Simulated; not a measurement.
# How fast states decay through ScHO2, part 2 of 3

How good a tunnel barrier is ScHO2, and along which direction does it leak most?

PBE DFT, plane waves, PAW files (the session's first sound run).

So far, decay constant at the filling level, zone centre (Å⁻¹): step 3 (decaying states in the gap) 0.409.

## 5. Band edges under strain, k-mesh 9×9×9, strain -0.02

This step: PBE DFT, plane waves, PAW files.

The edges again under strain -0.02, with the ions at fixed fractions.

File input.yaml:

```yaml
crystal:
  lattice:
    - [3.1685145253, 0.0, 0.0]
    - [1.5842572626, 4.5335348408, 0.0]
    - [-1.5842572626, 0.5536234224, 2.6875852226]
  atoms:
    - { symbol: Sc, position: [0.0, 0.0, 0.0] }
    - { symbol: H, position: [0.0, 0.5, 0.5] }
    - { symbol: O, position: [0.179402, 0.230897, 0.589701] }
    - { symbol: O, position: [0.820598, 0.769103, 0.410299] }
kpoints:
  mp_grid: { grid: [9, 9, 9] }
  band_path: { path: [VBM, CBM], npoints: 30 }
scf:
  occupations: { method: fixed }
hamiltonian:
  xc: pbe
output:
  eigenvalues: true
```

Launch:

```sh
$ dft run input.yaml --threads 2 --pin off --max-ram 4096MiB --backend cpu --events-out ev --progress --plain --runs-dir out
```

Numbers of over 12 decimals in the logs are rounded to 6 here.

What it wrote:

```text
[...]
Crystal: 4 atoms, lattice volume = 38.606 Å³
Basis set: ecut = 420 eV, 735 PW (Γ)
Bands: 16, of which v1, the nominal top of the filled ones, is band 12 counted from 1 (11 counted from 0)
Symmetry: 12 space group operations
[...]
k-points: 85 of 729
[...]
SCF iter   1: F=—  HF=-3291.765155 eV  |F-HF|=—  |Δ(HF+E_count)|=         —  Δρ=3.21e-3  dr2=3.24e-3  ethr=1.77e-3  ⟨swp⟩=3.2  Hψ=5825  notcnv=0  defer=142
[...]
SCF iter   6: F=-3291.765706 eV  HF=-3291.765706 eV  |F-HF|=7.41e-9  |Δ(HF+E_count)|=   3.91e-7  Δρ=4.38e-6  dr2=5.50e-9  ethr=4.17e-10  ⟨swp⟩=4.6  Hψ=4326  notcnv=0
SCF 1 converged in 6 iterations: F = -3291.765706 eV  dr2 = 5.50e-9
[...]
NSCF: frozen V_eff on 32 k-points
[...]
SCF converged after 6 iterations
Free energy (F): -3291.765706 eV
[...]
Internal energy: -3291.765706 eV  (E = F + TS)
E sigma→0 (E₀):  -3291.765706 eV
Fermi energy:    6.645526 eV
[...]
--- Band table (eV; the first three rows and the last of 85) ---
  k-point 0: bands = [... 8 lower, 4.2133, 6.0136, 6.0136, 6.4751, 11.4806, 11.6396, 11.6396, 13.1699]
  k-point 1: bands = [... 8 lower, 4.2846, 5.5513, 5.9078, 6.5354, 11.5011, 11.7085, 11.8266, 13.5793]
  k-point 2: bands = [... 8 lower, 4.4212, 4.6682, 5.7270, 6.5330, 11.3616, 11.9669, 12.2500, 14.3583]
  k-point 84: bands = [... 8 lower, 3.9610, 4.4854, 5.5073, 5.6645, 11.7043, 12.1528, 12.5184, 14.4408]
```

Wall time 6.4 s (2 threads of AMD EPYC 7R43, shared host); peak memory 0.38 GiB; 8.1 s of CPU time.

This step gave:

```yaml
free_energy: -3291.7657 eV
fermi_energy: 6.646 eV
gap_on_the_k_mesh: 4.139 eV
gap_on_path: 4.109 eV, by band count; negative where bands overlap
direct_gap_on_path: 4.702 eV
edge_places_on_path: 0, 0.8922 1/A along the path
```

The electronic bands at the labelled points (eV, zero at the Fermi level (highest filled level under fixed occupations); v1 is the highest filled band, c1 the lowest empty one):

```
  point     v4     v3     v2     v1    c1    c2    c3    c4
    VBM  -2.30  -1.76  -1.14   0.01  4.84  5.06  5.69  7.46
halfway  -2.33  -1.87  -1.35  -0.42  4.35  5.75  6.06  7.22
    CBM  -2.58  -1.81  -1.35  -0.74  4.12  5.93  6.25  7.62
```

The electronic bands as a text plot (rows in eV, shown from -6.3 to 7.2 only; labels by their first letter):

```
    6.9 |                       ++
    6.4 |                               +++++++++++++++++++++++++
    5.8 |++++++++++++++++++++++++++++++++++++++++++++++++++++++++
    5.2 |++++++++++++++++++
    4.7 |+++++++++++++++++++++++++
    4.1 |                         +++++++++++++++++++++++++++++++
    3.5 |
    3.0 |
    2.4 |
    1.9 |
    1.3 |
    0.7 |
    0.2 |**************
   -0.4 |              ****************************
   -1.0 |*******                                   **************
   -1.5 |***    *************************************************
   -2.1 |********************************************************
   -2.6 |********************************************************
   -3.2 |
   -3.8 |
   -4.3 |
   -4.9 |
   -5.5 |
   -6.0 |********************************************************
         V                                                      C
```

The searched edges give 4.11 eV, under the 4.14 eV of the mesh, which misses an edge.

## 6. Complex bands under strain, strain -0.02

This step: PBE DFT, plane waves, PAW files; complex bands by layer matching along the plane's normal.

The complex bands of the strained cell.

input.yaml, as its differences from that of step 5:

```diff
@@ -12,3 +12,2 @@
   mp_grid: { grid: [9, 9, 9] }
-  band_path: { path: [VBM, CBM], npoints: 30 }
 scf:
@@ -19 +18,6 @@
   eigenvalues: true
+  transmission:
+    leads: [[0, 0]]
+    kpoints: [[0.0, 0.0], [0.0, -0.5]]
+    e_range: [-1.0, 5.11]
+    de: 0.15
```

What it wrote:

```text
[...]
Crystal: 4 atoms, lattice volume = 38.606 Å³
Basis set: ecut = 420 eV, 735 PW (Γ)
Bands: 16, of which v1, the nominal top of the filled ones, is band 12 counted from 1 (11 counted from 0)
Symmetry: 12 space group operations
[...]
k-points: 85 of 729
[...]
SCF iter   1: F=—  HF=-3291.765155 eV  |F-HF|=—  |Δ(HF+E_count)|=         —  Δρ=3.21e-3  dr2=3.24e-3  ethr=1.77e-3  ⟨swp⟩=3.2  Hψ=5825  notcnv=0  defer=142
[...]
SCF iter   6: F=-3291.765706 eV  HF=-3291.765706 eV  |F-HF|=7.41e-9  |Δ(HF+E_count)|=   3.91e-7  Δρ=4.38e-6  dr2=5.50e-9  ethr=4.17e-10  ⟨swp⟩=4.6  Hψ=4326  notcnv=0
SCF 1 converged in 6 iterations: F = -3291.765706 eV  dr2 = 5.50e-9
[...]
transmission: 4 of 8 steps passed
transmission: 8 of 8 steps passed
SCF converged after 6 iterations
Free energy (F): -3291.765706 eV
[...]
Internal energy: -3291.765706 eV  (E = F + TS)
E sigma→0 (E₀):  -3291.765706 eV
Fermi energy:    6.645526 eV
[...]
--- Band table (eV; the first three rows and the last of 85) ---
  k-point 0: bands = [... 8 lower, 4.2133, 6.0136, 6.0136, 6.4751, 11.4806, 11.6396, 11.6396, 13.1699]
  k-point 1: bands = [... 8 lower, 4.2846, 5.5513, 5.9078, 6.5354, 11.5011, 11.7085, 11.8266, 13.5793]
  k-point 2: bands = [... 8 lower, 4.4212, 4.6682, 5.7270, 6.5330, 11.3616, 11.9669, 12.2500, 14.3583]
  k-point 84: bands = [... 8 lower, 3.9610, 4.4854, 5.5073, 5.6645, 11.7043, 12.1528, 12.5184, 14.4408]
--- Transmission ---
  basis      : 123 plane waves across, 4 finite elements along
  points     : 2, as listed
[...]
crystal 0  : Sc1O2H1, at the sites [0, 0], period 2.6876 Å: whole cells are its period
[...]
channels       : 0.000000e0 a spin
[...]
slowest decay  : 0.4161 /Å at (0.0000, 0.0000)
```

It took 13 s on 2 threads; peak memory 0.44 GiB; 18 s of CPU time.

Numbers from this step:

```
level to which the leads are filled                       : 2.070 eV from the Fermi level
decay constant at the filling level, zone centre          : 0.4161 Å⁻¹
decay constant at the filling level, slowest listed point : 0.4161 Å⁻¹
```

K parallel (0, 0); values up to 1.5 1/Å, a degenerate pair printed once or twice; energies at which all values exceed this have no row. Table of Im kz of the slowest decaying states by energy, zero at the highest filled level on the SCF mesh:

```
energy (eV)  decay 1 (Å⁻¹)  decay 2 (Å⁻¹)  decay 3 (Å⁻¹)  decay 4 (Å⁻¹)
      -1.00          0.156          0.466          0.872              -
      -0.70          0.326          0.419          0.882              -
      -0.40          0.175          0.315          0.329          0.508
      -0.10          0.234          0.453          0.608          0.898
       0.05          0.239          0.266          0.493          0.646
       0.20          0.291          0.326          0.525          0.679
       0.50          0.330          0.427          0.573          0.734
       0.80          0.358          0.493          0.605          0.779
       1.10          0.380          0.540          0.627          0.816
       1.40          0.397          0.576          0.641          0.847
       1.70          0.408          0.605          0.648          0.874
       2.00          0.416          0.626          0.649          0.897
       2.30          0.420          0.642          0.644          0.900
       2.60          0.420          0.634          0.653          0.892
       2.90          0.416          0.618          0.659          0.881
       3.20          0.408          0.596          0.659          0.865
       3.50          0.394          0.566          0.654          0.840
       3.80          0.375          0.527          0.643          0.796
       4.10          0.346          0.475          0.625          0.701
       4.40          0.299          0.405          0.410          0.608
       4.70          0.201          0.298          0.615          0.970
       5.00          0.111          0.653          0.938          0.959
```

K parallel (0, -0.5); values up to 1.5 1/Å, a degenerate pair printed once or twice; energies at which all values exceed this have no row. The Im kz of the slowest decaying states by energy, zero at the highest filled level on the SCF mesh:

```
energy (eV)  decay 1 (Å⁻¹)  decay 2 (Å⁻¹)  decay 3 (Å⁻¹)  decay 4 (Å⁻¹)
      -1.00          0.598           1.01           1.28           1.33
      -0.70          0.122          0.623           1.15           1.31
      -0.55          0.254          0.634           1.15           1.30
      -0.25          0.384          0.653           1.16           1.28
      -0.10         0.0969          0.145          0.427          0.661
       0.05          0.191          0.281          0.463          0.668
       0.20          0.248          0.361          0.493          0.675
       0.50          0.327          0.462          0.541          0.686
       0.65          0.357          0.498          0.560          0.690
       0.95          0.405          0.551          0.591          0.696
       1.10          0.425          0.571          0.603          0.698
       1.40          0.459          0.600          0.622          0.700
       1.70          0.487          0.619          0.635          0.699
       1.85          0.499          0.625          0.638          0.697
       2.15          0.519          0.631          0.640          0.691
       2.30          0.528          0.632          0.637          0.687
       2.60          0.542          0.625          0.628          0.676
       2.90          0.553          0.598          0.617          0.661
       3.05          0.557          0.579          0.609          0.653
       3.35          0.522          0.563          0.587          0.632
       3.50          0.482          0.564          0.573          0.620
       3.80          0.366          0.537          0.564          0.592
       4.10         0.0850          0.489          0.558          0.560
       4.25          0.459          0.538          0.555          0.831
       4.55          0.378          0.494          0.540          0.815
       4.70          0.321          0.472          0.529          0.807
       5.00         0.0963          0.439          0.487          0.789
```

At the listed wavevectors the last open channel is at -0.10 eV and the next at +4.25 eV on the grid. At +2.00 eV, the grid energy nearest the filling level (the middle of the gap on the SCF mesh), the slowest state at the listed wavevectors decays with κ = 0.416 Å⁻¹, its amplitude falling by e over 2.4 Å; the first such run, plane (101), gave 0.409 Å⁻¹ over as many of its listed wavevectors.

## 7. Band edges under strain, strain 0.02

This step: PBE DFT, plane waves, PAW files.

The edges again under strain +0.02, with the ions at fixed fractions.

File input.yaml:

```yaml
crystal:
  lattice:
    - [3.2978416487, 0.0, 0.0]
    - [1.6489208244, 4.7185770792, 0.0]
    - [-1.6489208244, 0.5762202968, 2.7972825786]
  atoms:
    - { symbol: Sc, position: [0.0, 0.0, 0.0] }
    - { symbol: H, position: [0.0, 0.5, 0.5] }
    - { symbol: O, position: [0.179402, 0.230897, 0.589701] }
    - { symbol: O, position: [0.820598, 0.769103, 0.410299] }
kpoints:
  mp_grid: { grid: [8, 8, 8] }
  band_path: { path: [VBM, CBM], npoints: 30 }
scf:
  occupations: { method: fixed }
hamiltonian:
  xc: pbe
output:
  eigenvalues: true
```

What it wrote:

```text
[...]
Crystal: 4 atoms, lattice volume = 43.529 Å³
Basis set: ecut = 420 eV, 879 PW (Γ)
Bands: 16, of which v1, the nominal top of the filled ones, is band 12 counted from 1 (11 counted from 0)
Symmetry: 12 space group operations
[...]
k-points: 65 of 512
[...]
SCF iter   1: F=—  HF=-3291.745268 eV  |F-HF|=—  |Δ(HF+E_count)|=         —  Δρ=1.66e-3  dr2=8.37e-4  ethr=1.77e-3  ⟨swp⟩=3.2  Hψ=4462  notcnv=0  defer=108
[...]
SCF iter   6: F=-3291.745906 eV  HF=-3291.745906 eV  |F-HF|=3.68e-9  |Δ(HF+E_count)|=   3.09e-7  Δρ=3.74e-6  dr2=2.46e-9  ethr=4.17e-10  ⟨swp⟩=3.8  Hψ=3187  notcnv=0
SCF 1 converged in 6 iterations: F = -3291.745906 eV  dr2 = 2.46e-9
[...]
SCF converged after 6 iterations
Free energy (F): -3291.745906 eV
[...]
Internal energy: -3291.745906 eV  (E = F + TS)
E sigma→0 (E₀):  -3291.745906 eV
Fermi energy:    5.272728 eV
[...]
--- Band table (eV; the first three rows and the last of 65) ---
  k-point 0: bands = [... 8 lower, 3.2055, 4.7426, 4.7426, 5.1399, 9.7118, 9.8144, 9.8144, 10.9803]
  k-point 1: bands = [... 8 lower, 3.2774, 4.2393, 4.6279, 5.1925, 9.7022, 9.8986, 10.0038, 11.4949]
  k-point 2: bands = [... 8 lower, 3.3993, 3.4522, 4.4476, 5.1222, 9.5634, 10.1328, 10.4028, 12.1009]
  k-point 64: bands = [... 8 lower, 3.1421, 3.1948, 4.1994, 4.3798, 9.7398, 10.2536, 10.6393, 12.0178]
```

Wall time 5.7 s (2 threads); peak memory 0.37 GiB; 7.2 s of CPU time.

This step gave:

```yaml
free_energy: -3291.7459 eV
fermi_energy: 5.273 eV
gap_on_the_k_mesh: 3.825 eV
gap_on_path: 3.824 eV, by band count; negative where bands overlap
direct_gap_on_path: 4.335 eV
edge_places_on_path: 0, 0.8684 1/A along the path
```

Electronic bands along the path, in eV, zero at the Fermi level (highest filled level under fixed occupations); v1 is the highest filled band, c1 the lowest empty one:

```
  point     v4     v3     v2     v1    c1    c2    c3    c4
    VBM  -1.94  -1.52  -0.94   0.00  4.43  4.58  5.07  6.61
halfway  -2.08  -1.61  -1.18  -0.38  4.02  5.15  5.40  6.31
    CBM  -2.32  -1.53  -1.22  -0.69  3.82  5.29  5.56  6.53
```

The electronic bands as a text plot (rows in eV, shown from -5.7 to 6.3 only; labels by their first letter):

```
    6.1 |                           ++
    5.6 |                  ++++++++++++++++++++++++++++++++++++++
    5.1 |++++++++++++++++++++++++++++++++++++++++++++++++++++++++
    4.6 |++++++++++++
    4.1 |          ++++++++++++++++++++++++++++++++++++++++++++++
    3.5 |
    3.0 |
    2.5 |
    2.0 |
    1.5 |
    1.0 |
    0.5 |
    0.0 |********************
   -0.5 |                    ************************************
   -1.0 |********************************************************
   -1.5 |********************************************************
   -2.0 |************************************************
   -2.5 |          **********************************************
   -3.0 |
   -3.5 |
   -4.0 |
   -4.5 |
   -5.0 |                                          **************
   -5.5 |******************************************
         V                                                      C
```

The searched edges give 3.82 eV, as on the mesh.

(Continued in part 3 of 3.)

[Logs are printed without paths, hosts, clocks, repeated set-up lines and the standing remarks that a program may print on its own settings, such as how far it seeks lower states.]

[Hosts, paths, dates, database ids (printed as entryN), source tags and the programs' standing remarks are cut or masked in the printed files.]
